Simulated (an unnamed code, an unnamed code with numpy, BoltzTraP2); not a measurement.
# Strain and the band edges of NaHF2, part 2 of 2

Wanted: volume and shear deformation potentials of NaHF2, with elastic constants from the same runs. The cell was relaxed beforehand at this level; its volume lies 7.0 % under that of the starting entry.

unnamed code; DFT PBEsol+D3(BJ), scalar-relativistic, plane waves, PAW.

So far. Step 5 (Strained cell: uniform, -0.5 %): The pressure is 0.55 GPa.

**9. Strained cell: along y, -0.5 %**

The opposite sign, so that central differences cancel the even orders.

The cell differs from the one that the last finished run ended in (a 3.767 → 3.746 Å, b 3.767 → 3.746 Å, γ 97.7 → 97.2°).

File input.yaml:

```yaml
crystal:
  lattice:
    - [2.4785411824, -2.8090412092, -0.0256043023]
    - [2.4785411824, 2.8090412092, -0.0256043023]
    - [-0.5375324893, 0.0, 3.0937329482]
  atoms:
    - { symbol: Na, position: [0.2613265296, 0.7386734704, 0.5] }
    - { symbol: H, position: [0.9018517978, 0.0981482022, 0.0] }
    - { symbol: F, position: [0.1295378496, 0.2886141769, 0.9006883906] }
    - { symbol: F, position: [0.7113858231, 0.8704621504, 0.0993116094] }
kpoints:
  mp_grid: { grid: [6, 6, 6] }
hamiltonian:
  xc: pbesol
  dispersion: d3bj
scf:
  occupations: { method: gaussian, width: 0.01 }
  n_extra_bands: 7
output:
  forces: true
  stress: true
  eigenvalues: true
  eigenstates: { kpoints: [[0.0, 0.0, 0.0], [0.5, 0.5, 0.0]] }
  write_potential: true
  volumetric_format: npy
relax:
  adjacent_minimum: "off"
  f_tol: 0.002
  max_steps: 30
```

On the command line:

```
$ dft run input.yaml --threads 2 --pin off --max-ram 5120MiB --backend cpu --events-out ev --progress --plain --runs-dir out
```

Numbers of over 12 decimals in the logs are rounded to 6 here.

Log:

```text
[...]
Crystal: 4 atoms, lattice volume = 43.002 Å³
Basis set: ecut = 420 eV, 849 PW (Γ), exchange–correlation on 54×54×48 points (8 copies of the dense FFT grid, shifted against one another)
Bands: 19, of which v1, the nominal top of the filled ones, is band 12 counted from 1 (11 counted from 0)
Symmetry: 2 space group operations
[...]
--- Relaxed structure (3 steps of the walk, 3 accepted, 0 SCFs on fresh bases) ---
  F+E_penalty+E_count = -3095.94926248 eV   max|allowed force component| = 1.358e-3 eV/Å
  atoms:
    - { symbol: Na, position: [0.261755, 0.738245, 0.500000] }
    - { symbol: H, position: [0.901554, 0.098446, 0.0] }
    - { symbol: F, position: [0.129281, 0.288488, 0.900157] }
    - { symbol: F, position: [0.711512, 0.870719, 0.099843] }
[key lines of the parts left out:]
SCF converged after 5 iterations
Free energy (F): -3095.949262 eV
Fermi energy:    2.732035 eV
P = ⅓ Tr σ = 0.1319 GPa (1.319 kbar)
```

Wall time 9.2 s (2 threads of Arm Neoverse V1, shared host); peak memory 0.35 GiB; 18 s of CPU time.

From the run's Fermi level; bands 1 to 12 are filled. Levels at the listed points:

```
 k1   k2  k3  band 10 (eV)  band 11 (eV)  band 12 (eV)  band 13 (eV)  band 14 (eV)  band 15 (eV)
  0    0   0        -4.051         -3.87         -3.81         3.341         9.863         12.54
0.5  0.5   0        -3.989        -3.804        -3.341         7.956         8.727         9.194
```

**10. Strained cell: along z, +0.5 %**

A stretch along z gives the potentials and stresses for that axis.

The cell differs from the one that the last finished run ended in (a 3.746 → 3.757 Å, b 3.746 → 3.757 Å, c 3.140 → 3.155 Å, γ 97.2 → 97.4°).

Edit input.yaml of step 9 so:

```diff
@@ -2,5 +2,5 @@
   lattice:
-    - [2.4785411824, -2.8090412092, -0.0256043023]
-    - [2.4785411824, 2.8090412092, -0.0256043023]
-    - [-0.5375324893, 0.0, 3.0937329482]
+    - [2.4785411824, -2.8231569942, -0.0257323238]
+    - [2.4785411824, 2.8231569942, -0.0257323238]
+    - [-0.5375324893, 0.0, 3.1092016129]
   atoms:
```

Log:

```text
[...]
Crystal: 4 atoms, lattice volume = 43.434 Å³
Basis set: ecut = 420 eV, 863 PW (Γ), exchange–correlation on 54×54×48 points (8 copies of the dense FFT grid, shifted against one another)
Bands: 19, of which v1, the nominal top of the filled ones, is band 12 counted from 1 (11 counted from 0)
Symmetry: 2 space group operations
[...]
--- Relaxed structure (3 steps of the walk, 3 accepted, 0 SCFs on fresh bases) ---
  F+E_penalty+E_count = -3095.94923905 eV   max|allowed force component| = 1.350e-3 eV/Å
  atoms:
    - { symbol: Na, position: [0.261808, 0.738192, 0.500000] }
    - { symbol: H, position: [0.901854, 0.098146, -1.734723475976807e-18] }
    - { symbol: F, position: [0.129180, 0.288741, 0.900374] }
    - { symbol: F, position: [0.711259, 0.870820, 0.099626] }
[key lines of the parts left out:]
SCF converged after 5 iterations
Free energy (F): -3095.949239 eV
Fermi energy:    2.642461 eV
P = ⅓ Tr σ = -0.1693 GPa (-1.693 kbar)
```

It took 9.3 s on 2 threads; peak memory 0.36 GiB; 18 s of CPU time.

From the run's Fermi level; bands 1 to 12 are filled. Levels at the listed points:

| k1 | k2 | k3 | band 10 (eV) | band 11 (eV) | band 12 (eV) | band 13 (eV) | band 14 (eV) | band 15 (eV) |
| --- | --- | --- | --- | --- | --- | --- | --- | --- |
| 0 | 0 | 0 | -4.034 | -3.851 | -3.781 | 3.325 | 9.863 | 12.5 |
| 0.5 | 0.5 | 0 | -3.974 | -3.776 | -3.325 | 7.916 | 8.676 | 9.174 |

**11. Strained cell: along z, -0.5 %**

The same strain reversed: the difference of the two runs gives the linear term.

The cell differs from the one that the last finished run ended in (c 3.155 → 3.125 Å).

Edit input.yaml of step 10 so:

```diff
@@ -2,5 +2,5 @@
   lattice:
-    - [2.4785411824, -2.8231569942, -0.0257323238]
-    - [2.4785411824, 2.8231569942, -0.0257323238]
-    - [-0.5375324893, 0.0, 3.1092016129]
+    - [2.4785411824, -2.8231569942, -0.0254762808]
+    - [2.4785411824, 2.8231569942, -0.0254762808]
+    - [-0.5375324893, 0.0, 3.0782642835]
   atoms:
```

Log:

```text
[...]
Crystal: 4 atoms, lattice volume = 43.002 Å³
Basis set: ecut = 420 eV, 849 PW (Γ), exchange–correlation on 54×54×48 points (8 copies of the dense FFT grid, shifted against one another)
Bands: 19, of which v1, the nominal top of the filled ones, is band 12 counted from 1 (11 counted from 0)
Symmetry: 2 space group operations
[...]
--- Relaxed structure (3 steps of the walk, 3 accepted, 0 SCFs on fresh bases) ---
  F+E_penalty+E_count = -3095.94924059 eV   max|allowed force component| = 2.833e-4 eV/Å
  atoms:
    - { symbol: Na, position: [0.260953, 0.739047, 0.500000] }
    - { symbol: H, position: [0.901834, 0.098166, -1.734723475976807e-18] }
    - { symbol: F, position: [0.129850, 0.288536, 0.900953] }
    - { symbol: F, position: [0.711464, 0.870150, 0.099047] }
[key lines of the parts left out:]
SCF converged after 5 iterations
Free energy (F): -3095.949241 eV
Fermi energy:    2.725075 eV
P = ⅓ Tr σ = 0.1625 GPa (1.625 kbar)
```

Wall time 9 s (2 threads); peak memory 0.35 GiB; 18 s of CPU time.

From the run's Fermi level; bands 1 to 12 are filled. Levels at the listed points:

| k1 | k2 | k3 | band 10 (eV) | band 11 (eV) | band 12 (eV) | band 13 (eV) | band 14 (eV) | band 15 (eV) |
| --- | --- | --- | --- | --- | --- | --- | --- | --- |
| 0 | 0 | 0 | -4.033 | -3.868 | -3.802 | 3.352 | 9.839 | 12.58 |
| 0.5 | 0.5 | 0 | -3.974 | -3.798 | -3.352 | 7.95 | 8.698 | 9.219 |

**12. Deformation potentials**

Levels of different cells share no zero. Differences between bands need none; single edges are taken against the potential at the nuclei and a deep semicore band.

This step: DFT PBEsol+D3(BJ), scalar-relativistic, plane waves, PAW (unnamed code with numpy post-processing).

Numbers from this step:

```yaml
modulus_for_uniform_scaling_voigt: 35.2 GPa
conduction_volume_potential: -0.889 eV, from the deepest semicore band
valence_volume_potential: 2.919 eV, from the deepest semicore band
longitudinal_constants: 92.9, 47.1, 61.7 GPa, along x, y and z of the run's Cartesian frame, ions relaxed
effective_acoustic_potentials: 1.04, 3.42 eV, electrons and holes, as the scattering model takes them: the volume part, with a shear part where a uniaxial potential or b and d were obtained; below cubic symmetry the r.m.s. over the strain directions that were run, each counted once
volume_deformation_potential_of_the_gap: -3.808 eV, dE_gap/dlnV
```

Central differences at +-0.005; hydro per unit volume strain; mean over a degenerate set; potential at the nuclei: smooth potential under a Gaussian of 0.2 Å, mean over atoms; neither reference gives absolute potentials. Deformation, by row:

| strain | band | point | kx (Å⁻¹) | ky (Å⁻¹) | kz (Å⁻¹) | dE/d(strain), from the electrostatic potential at the nuclei (eV) | the same from the deepest semicore band (eV) | lowest branch less the mean (eV) | highest branch less the mean (eV) |
| --- | --- | --- | --- | --- | --- | --- | --- | --- | --- |
| hydro | conduction | Γ | 0 | 0 | 0 | -3.62 | -0.889 | - | - |
| hydro | valence | Y | 0 | 1.113 | 0 | 0.188 | 2.919 | - | - |
| xx | conduction | Γ | 0 | 0 | 0 | -3.793 | -0.503 | - | - |
| xx | valence | Y | 0 | 1.113 | 0 | 1.287 | 4.577 | - | - |
| yy | conduction | Γ | 0 | 0 | 0 | -2.753 | -0.487 | - | - |
| yy | valence | Y | 0 | 1.113 | 0 | -1.846 | 0.421 | - | - |
| zz | conduction | Γ | 0 | 0 | 0 | -4.291 | -1.656 | - | - |
| zz | valence | Y | 0 | 1.113 | 0 | 1.108 | 3.743 | - | - |

One per cent more volume, by uniform scaling, moves the gap of 6.68 eV by -38 meV.

**13. Results**

- modulus for uniform scaling (Voigt): 35.2 GPa
- conduction volume potential: -0.889 eV, from the deepest semicore band
- valence volume potential: 2.919 eV, from the deepest semicore band
- longitudinal constants: 92.9, 47.1, 61.7 GPa, along x, y and z of the run's Cartesian frame, ions relaxed
- effective acoustic potentials: 1.04, 3.42 eV, electrons and holes, as the scattering model takes them: the volume part, with a shear part where a uniaxial potential or b and d were obtained; below cubic symmetry the r.m.s. over the strain directions that were run, each counted once
- volume deformation potential of the gap: -3.808 eV, dE_gap/dlnV

The gap changes by -3.81 eV per unit of uniform volume strain; no pressure coefficient is given, since the simple scheme used here fails for monoclinic and triclinic cells, for very soft cells and where levels near the edge can cross. Uniform shrinking of the cell opens the gap. Differences between bands need no reference. Shifts of a single edge depend on the reference, and neither one used here is absolute. Heavy hole masses rest on level differences of a few meV, which the changing plane-wave count disturbs at this cutoff; they can be off by a quarter.

[Launcher and loader lines and one remark on files are left out of these logs.]

[Logs are printed without paths, hosts, clocks, repeated set-up lines and the standing remarks that a program may print on its own settings, such as how far it seeks lower states.]

[Hosts, paths, dates, database ids (printed as entryN), source tags and the programs' standing remarks are cut or masked in the printed files.]
